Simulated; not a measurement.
# Trilayer SnO: surface electronic structure, part 4 of 5

Wanted: the bands by layer, the work function or ionisation potential, and valence spectra of trilayer SnO. Spin–orbit coupling is left out of the bands unless a step names it.

DFT, PBEsol, plane-wave PAW, default files, scalar-relativistic.

So far, gap on the k-mesh (eV): step 3 (relaxation) 1.59; step 4 (layer-resolved bands, DOS and potential) 1.46.

**5. Before relaxation**

The unrelaxed cell shows how much of the result comes from relaxation.

The input, input.yaml:

```yaml
crystal:
  lattice:
    - [4.22197, 0.0, 0.0]
    - [0.0, 3.355005, 0.0]
    - [0.0, 0.0, 28.9799595691]
  atoms:
    - { symbol: Sn, position: [0.513144, 0.0, 0.741200467] }
    - { symbol: O, position: [0.236857, 0.5, 0.717086666] }
    - { symbol: O, position: [0.736857, 0.0, 0.674501458] }
    - { symbol: Sn, position: [0.013144, 0.5, 0.650387657] }
    - { symbol: Sn, position: [0.513144, 0.0, 0.545406405] }
    - { symbol: O, position: [0.236857, 0.5, 0.521292604] }
    - { symbol: O, position: [0.736857, 0.0, 0.478707396] }
    - { symbol: Sn, position: [0.013144, 0.5, 0.454593595] }
    - { symbol: Sn, position: [0.513144, 0.0, 0.349612343] }
    - { symbol: O, position: [0.236857, 0.5, 0.325498542] }
    - { symbol: O, position: [0.736857, 0.0, 0.282913334] }
    - { symbol: Sn, position: [0.013144, 0.5, 0.258799533] }
kpoints:
  mp_grid: { grid: [6, 8, 1] }
scf:
  occupations: { method: fermi_dirac, width: 0.02 }
  n_extra_bands: 14
hamiltonian:
  xc: pbesol
  pseudopotentials: { kind: paw }
output:
  forces: true
  write_potential: true
  volumetric_format: []
  dos:
    projected: true
    de: 0.05
    e_range: [-30, 12]
    method: { smearing: { sigma: 0.12, scheme: gaussian } }
  eigenstates:
    kpoints:
      - [0.5, 0.0, 0.0]
      - [0.4375, 0.0, 0.0]
      - [0.375, 0.0, 0.0]
      - [0.3125, 0.0, 0.0]
      - [0.25, 0.0, 0.0]
      - [0.1875, 0.0, 0.0]
      # [... 28 more points ...]
      - [0.5, 0.1, 0.0]
      - [0.5, 0.05, 0.0]
    e_range: [-8.0, 6.0]
    unfold:
      supercell_matrix: [[1, 0, 0], [0, 1, 0], [0, 0, 1]]
      layers:
        axis: 3
        edges: [0.120773, 0.337555, 0.421244, 0.578756, 0.662444, 0.879226]
```

On the command line:

```
$ dft run input.yaml --threads 4 --pin off --max-ram 14336MiB --backend cpu --events-out ev --progress --plain --runs-dir out
```

Numbers of over 12 decimals in the logs are rounded to 6 here.

Log:

```text
[...]
Crystal: 12 atoms, lattice volume = 410.493 Å³
Basis set: ecut = 420 eV, 7961 PW (Γ), exchange–correlation on 60×48×400 points (8 copies of the dense FFT grid, shifted against one another)
Bands: 74, of which v1, the nominal top of the filled ones, is band 60 counted from 1 (59 counted from 0)
Symmetry: 4 space group operations
[...]
k-points: 20 of 48 (time reversal used)
[...]
SCF iter   1: F=—  HF=-39062.959496 eV  |F-HF|=—  |Δ(HF+E_count)|=         —  Δρ=1.09e-2  dr2=5.56e-1  ethr=1.77e-3  ⟨swp⟩=7.0  Hψ=6041  notcnv=0  defer=6
[...]
SCF iter   9: F=-39062.849696 eV  HF=-39062.849696 eV  |F-HF|=1.55e-9  |Δ(HF+E_count)|=   2.25e-7  Δρ=1.51e-6  dr2=1.21e-8  ethr=8.33e-11  ⟨swp⟩=17.9  Hψ=11822  notcnv=0
SCF 1 converged in 9 iterations: F = -39062.849696 eV  dr2 = 1.21e-8
[...]
SCF converged after 9 iterations
Free energy (F): -39062.849696 eV
[...]
Internal energy: -39062.849696 eV  (E = F + TS)
E sigma→0 (E₀):  -39062.849696 eV
Fermi energy:    2.915629 eV
[...]
--- Forces (eV/Å), atoms counted from 1 ---
  atom   1  Sn    -0.08720648     0.00000000    -0.51734350
  atom   2  O      0.10292664    -0.00000000    -0.07179250
  atom   3  O      0.11199872    -0.00000000     0.16043629
  atom   4  Sn    -0.12805159     0.00000000     0.39781984
  atom   5  Sn    -0.12464230     0.00000000    -0.41018833
  atom   6  O      0.12497946    -0.00000000    -0.11795108
  atom   7  O      0.12497946    -0.00000000     0.11795108
  atom   8  Sn    -0.12464230     0.00000000     0.41018833
  atom   9  Sn    -0.12805159     0.00000000    -0.39781984
  atom  10  O      0.11199872    -0.00000000    -0.16043629
  atom  11  O      0.10292664    -0.00000000     0.07179250
  atom  12  Sn    -0.08720648     0.00000000     0.51734350
  max |Σ_I F_I| component: 8.90e-6 eV/Å
--- Band table (eV; the first three rows and the last of 20) ---
  k-point 0: bands = [... 56 lower, 0.4937, 1.0642, 1.5801, 2.0517, 4.7325, 4.9060, 5.2906, 5.3245, ... 10 higher]
  k-point 1: bands = [... 56 lower, 0.5500, 1.0920, 1.6244, 2.0653, 5.0854, 5.2413, 5.5424, 5.6284, ... 10 higher]
  k-point 2: bands = [... 56 lower, 0.7817, 1.1651, 1.7170, 2.0332, 4.8558, 5.1913, 5.6762, 5.8960, ... 10 higher]
  k-point 19: bands = [... 56 lower, 1.5173, 1.5173, 1.7315, 1.7315, 4.3322, 4.3322, 4.4794, 4.4794, ... 10 higher]
```

It took 58 s on 4 threads of Arm Neoverse V1, shared host; peak memory 1.5 GiB; 3.8 min of CPU time.

This step gave:

- free energy: -39062.8497 eV
- Fermi energy: 2.916 eV
- gap on the k-mesh: 1.693 eV
- share of occupied states in no projected shell: 0.0034 of the occupied states in the window
- ionisation potential, upper face: 4.972 eV
- upper vacuum level less the lowest empty level (Kohn–Sham affinity): 3.331 eV
- ionisation potential, lower face: 4.972 eV
- gap on the path: 1.641 eV

A(k,E), total over k along the path and E. Zero: valence-band maximum.

Values in eV⁻¹, 12 rows by 16 columns, each cell a mean:
```
1.4 2.2 2.6 2.7 2.6 3.2 3.0 0.3 0.3 1.6 3.5 4.0 4.0 3.1 0.7 1.0
1.0 2.2 3.3 3.4 3.8 3.6 2.4 1.4 0.6 1.4 2.2 2.6 4.1 4.2 2.3 0.9
4.4 3.2 2.2 1.5 0.8 0.5 1.8 3.6 4.5 3.8 3.6 3.7 2.7 1.6 3.4 4.6
0.6 0.6 0.3 0.2 0.2 0.2 0.6 1.1 0.9 1.0 0.6 0.4 0.3 0.2 0.3 0.5
0.3 0.3 0.4 0.8 0.9 0.9 0.7 0.4 0.4 0.5 0.6 0.6 0.4 0.3 0.2 0.2
0.9 1.8 2.4 2.0 2.0 2.1 2.9 4.0 4.5 4.7 4.9 4.9 4.4 2.7 1.3 0.8
5.1 4.2 3.4 3.2 3.1 3.1 2.9 2.3 1.7 1.3 0.8 0.7 1.5 3.6 5.0 5.2
6.3 5.0 3.7 3.4 3.4 3.6 4.5 5.1 5.2 5.2 4.0 2.6 4.7 5.2 5.4 6.0
5.2 6.1 6.7 6.3 5.5 3.7 2.3 1.5 1.3 1.6 3.7 6.1 2.2 1.3 4.3 5.4
0.4 0.7 1.9 3.8 4.6 4.9 4.5 4.6 4.7 4.7 3.9 3.1 4.6 4.8 1.9 0.4
0.3 1.2 2.3 1.4 1.5 2.5 1.4 0.4 0.4 0.4 0.4 0.3 0.4 0.5 0.4 0.3
3.3 1.8 0.3 0.2 0.2 0.3 1.8 2.3 1.8 1.6 1.3 1.2 2.3 4.2 4.2 3.7
```
Columns: k along the path (Å⁻¹) from 0 to 3.36; rows upwards: E (eV) from -6.85 to 4.71.

Peaks of A(k,E) at the labelled points: for each region the eleven nearest the zero at most, each over 6 % of that point's highest, and the highest may be left out; weight and spread sum the levels within three half widths or 0.3 eV, so near peaks share levels. Peaks of the spectral function, the first 40 of 91 rows:

```
point  weight on  E (eV)  A (1/eV)  weight near the peak  rms spread of levels (eV)
    X      total   -3.01     19.56                    12                      0.118
    X      total   -1.41     11.61                     6                      0.054
    X      total    2.09     5.741                     4                      0.129
    X      total    2.33     6.172                     6                      0.236
    X      total    2.63     5.388                     4                       0.16
    X      total    4.77     4.573                     2                          0
    X        top   -6.81     2.743                   1.5                      0.066
    X        top   -2.99     5.696                 3.376                       0.11
    X        top   -1.39     2.951                 1.504                      0.051
    X        top    2.09     1.595                 1.099                      0.129
    X        top    2.31     1.553                   1.4                       0.22
    X        top    2.63     0.957                 0.816                      0.154
    X        top    4.77     1.968                 0.896                          0
    X     middle   -3.01     6.099                  3.83                      0.126
    X     middle   -1.43     3.282                   1.7                      0.057
    X     middle    2.09      1.48                 0.875                      0.125
    X     middle    2.33     1.369                 1.784                      0.255
    X     middle    2.65     2.151                 1.244                      0.142
    Γ      total   -4.11     8.737                     5                      0.172
    Γ      total   -3.63     10.12                     7                      0.213
    Γ      total   -2.47     6.993                     3                      0.007
    Γ      total   -1.79     5.168                     3                      0.116
    Γ      total   -1.01     2.772                     1                          0
    Γ      total   -0.49     2.693                     1                          0
    Γ      total   -0.01     2.512                     1                          0
    Γ      total    2.81      3.82                     4                      0.252
    Γ      total    3.25     5.123                     4                      0.263
    Γ      total    3.57     3.317                     3                      0.161
    Γ      total    4.23     3.499                     2                      0.108
    Γ        top   -4.11     2.378                  1.36                      0.176
    Γ        top   -3.63     3.028                 1.957                      0.187
    Γ        top   -2.47     2.109                 0.911                      0.006
    Γ        top   -1.77     1.558                 0.885                      0.108
    Γ        top   -1.01      0.72                 0.252                          0
    Γ        top   -0.49     0.779                 0.305                          0
    Γ        top   -0.03     0.433                  0.15                          0
    Γ        top    2.83     0.931                 1.003                      0.238
    Γ        top    3.25      1.44                 1.176                      0.265
    Γ        top    3.57     1.026                 0.906                      0.165
    Γ        top    4.23     0.802                 0.453                      0.108
```

Maxima picked by a test of local sharpness, so broad peaks and shoulders can be missing; peaks within 0.45 eV of a curve's cut are left out. Valence peaks, by row:

```
photon energy (eV)  binding energy (eV)  height (% of the maximum within 13 eV)  main shell  its share (%)
              21.2                  7.1                                   30.84        O 2p          96.59
              21.2                 4.05                                   72.32        O 2p          93.36
              21.2                 2.55                                     100        O 2p          96.92
              21.2                  1.4                                   39.79        O 2p          92.19
              40.8                 20.5                                   286.7       Sn 4d          99.08
              40.8                 17.1                                    20.3        O 2s          53.44
              40.8                  7.1                                   31.95        O 2p          94.47
              40.8                 4.05                                   70.55        O 2p          97.06
              40.8                 2.55                                     100        O 2p          98.38
              40.8                  1.4                                   38.59        O 2p          96.43
              1487                 20.5                                    5785       Sn 4d           99.6
              1487                 17.1                                   364.4       Sn 4d          49.18
              1487                  7.1                                     100       Sn 5s          73.16
              1487                  4.1                                   77.03       Sn 5p          42.09
              1487                  2.6                                   75.03        O 2p          34.28
              1487               0.8997                                   93.09       Sn 5s          52.78
              2150                 20.5                                    4403       Sn 4d          99.58
              2150                 17.1                                   284.8       Sn 4d          47.89
              2150                  7.1                                     100       Sn 5s          79.48
              2150                  4.1                                   66.45       Sn 5p          49.93
              2150                  2.6                                   61.77       Sn 5p          34.72
              2150               0.8997                                   93.17       Sn 5s          57.24
              8048                 20.5                                   878.1       Sn 4d          99.19
              8048                 17.1                                   83.46        O 2s          52.46
              8048                 7.15                                     100       Sn 5s          92.98
              8048                  4.1                                    38.4       Sn 5p          58.95
              8048                 2.65                                   36.58       Sn 5s          49.16
              8048               0.8497                                   85.23       Sn 5s          73.69
```

The planar mean, electrostatic potential oscillates, so the rows of the table below give means over windows of 1.45 Å about each position, cut where the curve ends. Its maxima inside the range that stand out by 2 % of the span (Å: eV): 7.4: 0.0943, 8.8: 0.788, 10.1: 0.0319, 11.6: 3.62, 13.0: 0.0764, 14.5: 0.817, 15.9: 0.0764, 17.4: 3.62, 18.8: 0.0319, 20.1: 0.788, 21.6: 0.0943. Its minima: 7.0: -1.07, 8.1: -5.51, 9.6: -5.46, 10.7: -0.975, 12.6: -1.02, 13.8: -5.49, 15.2: -5.49, 16.4: -1.02, 18.3: -0.975, 19.4: -5.46, 20.9: -5.51, 22.0: -1.07.

From the valence-band maximum. The planar mean, electrostatic potential by z; means over each step:

z (Å), planar mean, electrostatic potential (eV) and a bar from the least value:
```
     0.72       4.97 ##############################
     2.17       4.97 ##############################
     3.62       4.97 ##############################
     5.07       4.85 ##############################
     6.52       1.63 #################
     7.97      -2.50 
     9.42      -2.40 
    10.87       0.86 ##############
    12.32       1.13 ###############
    13.77      -2.43 
    15.22      -2.43 
    16.67       1.18 ###############
    18.12       0.81 #############
    19.57      -2.40 
    21.02      -2.50 
    22.47       1.70 #################
    23.92       4.86 ##############################
    25.37       4.97 ##############################
    26.82       4.97 ##############################
    28.27       4.97 ##############################
```

Spectra as before, but with a recipe of its own (widths, and in some runs the light), which changes peak heights and what is resolved: Gaussian 0.35 eV, Lorentzian 0.05 eV plus 0.03 times the binding energy, linear light, analyser at 54.7°, emission 0° from the normal, Fermi edge at 20 K; some photon energies differ too.

Levels are drawn here with a half width of 0.15 eV, so heights of A(k,E) don't compare between steps with other widths.

Side by side:

```
                                                                quantity  this run  base run  difference
                                   ionisation potential, upper face (eV)    4.9718    4.9625     0.00930
upper vacuum level less the lowest empty level (Kohn–Sham affinity) (eV)    3.3308     3.507      -0.176
                                                  gap on the k-mesh (eV)    1.6932    1.4555       0.238
```

The two runs differ clearly in the gap on the k-mesh: 1.69 eV against 1.46 eV.

(Continued in part 5 of 5.)

[Logs are printed without paths, hosts, clocks, repeated set-up lines and the standing remarks that a program may print on its own settings, such as how far it seeks lower states.]

[Hosts, paths, dates, database ids (printed as entryN), source tags and the programs' standing remarks are cut or masked in the printed files.]

[Maps of the electrostatic potential energy from the program leave out the sawtooth potential of an applied field or a dipole correction, so their vacuum need not be flat; work functions include it.]
